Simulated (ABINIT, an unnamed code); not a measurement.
# BAs (F-43m): one GW calculation in two programs, part 2 of 2

Aim: repeat a many-body step on BAs (F-43m) in a second program.

ABINIT 10.8.3 and the unnamed code; PBE and many-body steps on it, plane waves. Known limits of the many-body steps: not at the basis limit; no spin-orbit coupling.

So far. Step 4 (ABINIT, norm-conserving, Godby-Needs plasmon pole): The gap on the mesh goes from 1.29 eV to 1.93 eV, a correction of +0.64 eV. Step 5 (unnamed code, norm-conserving, Godby-Needs plasmon pole): Against G0W0 in ABINIT (6×6×6 mesh, 214 bands, screening to 283 eV, Godby-Needs plasmon pole), the gap moves by +0.019 eV.

## Step 6: unnamed code, PAW, contour deformation

This step: G0W0 on PBE, plane waves, PAW.

input.yaml

```yaml
crystal:
  lattice:
    - [0.0, 2.3885, 2.3885]
    - [2.3885, 0.0, 2.3885]
    - [2.3885, 2.3885, 0.0]
  atoms:
    - { symbol: B, position: [0.0, 0.0, 0.0] }
    - { symbol: As, position: [0.25, 0.25, 0.25] }
kpoints:
  mp_grid: { grid: [6, 6, 6] }
hamiltonian:
  xc: pbe
scf:
  occupations: { method: fixed }
gw:
  n_empty_bands: 201
  ecut_chi: 283.0
  qp_bands: [v2, c2]
  qp_kpoints: [[0.0, 0.0, 0.0], [0.3333333333333, 0.3333333333333, 0.0]]
  screening: { model: contour_deformation }
```

On the command line:

```sh
$ dft run input.yaml --threads 4 --pin off --max-ram 14745MiB --backend cpu --events-out ev --progress --plain --runs-dir out
```

Numbers of over 12 decimals in the logs are rounded to 6 here.

What it wrote:

```text
[...]
Crystal: 2 atoms, lattice volume = 27.252 Å³
Basis set: ecut = 420 eV, 531 PW (Γ)
Bands: 13, of which v1, the nominal top of the filled ones, is band 9 counted from 1 (8 counted from 0)
Symmetry: 24 space group operations
[...]
k-points: 16 of 216 (time reversal used)
[...]
SCF iter   1: F=—  HF=-5012.081547 eV  |F-HF|=—  |Δ(HF+E_count)|=         —  Δρ=8.79e-4  dr2=1.44e-4  ethr=1.77e-3  ⟨swp⟩=4.2  Hψ=1032  notcnv=0  defer=22
[...]
SCF iter   6: F=-5012.081585 eV  HF=-5012.081585 eV  |F-HF|=2.69e-9  |Δ(HF+E_count)|=   1.71e-8  Δρ=3.25e-6  dr2=3.34e-9  ethr=6.42e-11  ⟨swp⟩=3.3  Hψ=868  notcnv=0
SCF 1 converged in 6 iterations: F = -5012.081585 eV  dr2 = 3.34e-9
[...]
NSCF: frozen V_eff on 16 k-points
G₀W₀ screening: q 1/16
[... further progress lines ...]
[...]
SCF converged after 6 iterations
Free energy (F): -5012.081585 eV
[...]
Internal energy: -5012.081585 eV  (E = F + TS)
E sigma→0 (E₀):  -5012.081585 eV
Fermi energy:    11.131860 eV
[...]
--- Band table (eV; the first three rows and the last of 16) ---
  k-point 0: bands = [... 5 lower, -4.2734, 11.1319, 11.1319, 11.1319, 14.4103, 14.4103, 14.4103, 15.8058]
  k-point 1: bands = [... 5 lower, -3.8203, 8.1749, 10.4507, 10.4507, 14.4318, 15.2984, 15.2984, 17.7796]
  k-point 2: bands = [... 5 lower, -2.5541, 4.3959, 9.6171, 9.6171, 13.9926, 15.9691, 15.9691, 19.8275]
  k-point 15: bands = [... 5 lower, 0.0262, 2.9360, 5.9840, 6.1810, 14.9163, 15.1259, 19.8006, 20.0341]
--- G₀W₀: contour deformation, 7 samples at zero and on the imaginary axis and 1 off it, 216 q-points, 201 empty bands' worth ---
[...]
0     8     11.1319   -16.4505     0.7408   -15.0505  0.7934    10.4701    10.4727  root
     0     9     11.1319   -16.4505     0.7408   -15.0505  0.7934    10.4701    10.4727  root
     0    10     14.4103    -9.1505    -4.4748   -13.8090  0.7936    14.5943    14.5940  root
     0    11     14.4103    -9.1505    -4.4748   -13.8090  0.7936    14.5943    14.5940  root
     9     8      7.6777   -16.7027     2.0575   -13.8465  0.7713     6.8711     6.8790  root
     9     9      7.6777   -16.7027     2.0575   -13.8465  0.7713     6.8711     6.8790  root
     9    10     12.4124    -8.3082    -4.0707   -12.3954  0.8039    12.4290    12.4290  root
     9    11     14.2701    -7.1577    -4.6696   -11.8727  0.8000    14.3155    14.3155  root
```

Run time: 67 s. Hardware: 4 threads of Intel Xeon Platinum 8375C at 2.90GHz (Ice Lake), shared host; peak memory 0.53 GiB; 3.9 min of CPU time.

This step gave:

```yaml
g0w0_gap_on_the_points_computed: 1.956 eV
starting_gap_on_the_mesh: 1.281 eV
z_at_the_valence_top: 0.7934
z_at_the_conduction_bottom: 0.8039
k_of_the_valence_top: 0, 0, 0
k_of_the_conduction_bottom: 0, 0.3333, 0.3333
gap_by_the_linearised_equation: 1.959 eV
```

Against G0W0 in ABINIT (6×6×6 mesh, 214 bands, screening to 283 eV, Godby-Needs plasmon pole), the gap moves by +0.024 eV.

## Step 7: unnamed code, norm-conserving, contour deformation

This step: G0W0 on PBE, plane waves, norm-conserving pseudopotentials.

input.yaml, as its differences from that of step 6:

```diff
@@ -12,2 +12,3 @@
   xc: pbe
+  pseudopotentials: { kind: nc, accuracy: stringent }
 scf:
@@ -20 +21,4 @@
   screening: { model: contour_deformation }
+  pair_densities: pseudo
+basis:
+  ecutwfc: 1197.3
```

What it wrote:

```text
[...]
Crystal: 2 atoms, lattice volume = 27.252 Å³
Basis set: ecut = 1197.3 eV, 2637 PW (Γ)
Bands: 17, of which v1, the nominal top of the filled ones, is band 13 counted from 1 (12 counted from 0)
Symmetry: 24 space group operations
[...]
k-points: 16 of 216 (time reversal used)
[...]
0    14     15.4578    -8.3992    -4.4930   -13.0518  0.7941    15.6177    15.6175  root
     0    15     15.4578    -8.3992    -4.4930   -13.0518  0.7941    15.6177    15.6175  root
     9    12      8.7178   -16.0817     2.0574   -13.1969  0.7717     7.8818     7.8904  root
     9    13      8.7178   -16.0817     2.0574   -13.1969  0.7717     7.8818     7.8904  root
     9    14     13.4616    -7.5814    -4.0934   -11.6573  0.8042    13.4441    13.4441  root
     9    15     15.3234    -6.4563    -4.6971   -11.1656  0.8003    15.3357    15.3357  root
[key lines of the parts left out:]
SCF converged after 7 iterations
Free energy (F): -8386.337302 eV
Fermi energy:    12.170586 eV
```

Run time: 2.2 min. Hardware: 4 threads; peak memory 1.1 GiB; 7 min of CPU time.

Numbers from this step:

| Property | Result |
| --- | --- |
| G0W0 gap on the points computed | 1.964 eV |
| starting gap on the mesh | 1.291 eV |
| k of the valence top | 0, 0, 0 |
| k of the conduction bottom | 0, 0.3333, 0.3333 |
| gap by the linearised equation | 1.966 eV |

Against G0W0 in the unnamed code (6×6×6 mesh, 210 bands, screening to 283 eV, contour deformation), the gap moves by +0.007 eV.

## Step 8: The runs together

Times are wall times on the hardware named with each run, good to a factor of about two. A run's time includes the screening step that it read.

```csv
run,mesh,bands,screening cutoff (eV),DFT gap (eV),gap on the mesh (eV),direct (eV),ε∞ used,time
"ABINIT, norm-conserving, Godby-Needs plasmon pole",6×6×6,214,283,1.293,1.932,4.159,10.51,-
"unnamed code, norm-conserving, Godby-Needs plasmon pole",6×6×6,214,283,1.291,1.951,-,10.52,69 s
"unnamed code, PAW, contour deformation",6×6×6,210,283,1.281,1.956,-,10.58,67 s
"unnamed code, norm-conserving, contour deformation",6×6×6,214,283,1.291,1.964,-,10.52,2.2 min
```

## Step 9: Results

```
ABINIT, norm-conserving, Godby-Needs plasmon pole : 1.932 eV
unnamed code, norm-conserving, Godby-Needs plasmon pole : 1.951 eV
unnamed code, PAW, contour deformation                  : 1.956 eV
unnamed code, norm-conserving, contour deformation      : 1.964 eV
known limits                                      : not at the basis limit; no spin-orbit coupling
```

In words: unnamed code, norm-conserving, Godby-Needs plasmon pole lies +0.019 eV from ABINIT, norm-conserving, Godby-Needs plasmon pole; the starts differ by −0.002 eV and the shifts by +0.021 eV. The unnamed code, PAW, contour deformation lies +0.024 eV from ABINIT, norm-conserving, Godby-Needs plasmon pole; the starts differ by −0.012 eV and the shifts by +0.037 eV. The unnamed code, norm-conserving, contour deformation lies +0.032 eV from ABINIT, norm-conserving, Godby-Needs plasmon pole; the starts differ by −0.002 eV and the shifts by +0.033 eV. Rows with PAW differ in potentials and in the treatment of core-valence exchange; only pairs with norm-conserving files and the same frequency model test the programs themselves. The unnamed code builds its density on the GW mesh itself and its time holds the whole chain; ABINIT read a density from a denser mesh. Bands and cutoff are finite, so the gap is not at the basis limit. The miss can reach some tenths of an eV and take either sign; the mesh is an error of its own. In the G0W0 runs levels were corrected at 2 k points alone, so a gap called «on the mesh» is the least over those, and an edge elsewhere would be missed. A denser mesh or path gives a starting gap of 1.21 eV: the GW mesh misses a band edge, so its gaps are not the fundamental one. The many-body steps are scalar-relativistic: spin-orbit coupling is not in them.

[Paths, hosts, dates, memory and timing lines, banners, echoed tables and standing remarks are left out of the program output.]

[Logs are printed without paths, hosts, clocks, repeated set-up lines and the standing remarks that a program may print on its own settings, such as how far it seeks lower states.]

[Runs of the session that timed out or met a known fault of the program may be left out.]

[Hosts, paths, dates, database ids (printed as entryN), source tags and the programs' standing remarks are cut or masked in the printed files.]

[G0W0 gaps are taken among the corrected bands and points alone; a level outside them can change the order at an edge.]

[Where the unnamed code stands beside ABINIT at settings called matched, ABINIT's density can come from a denser mesh and the files from another edition; pairs whose starting gaps differed by over 0.03 eV were left out, so agreement reads better than it is.]
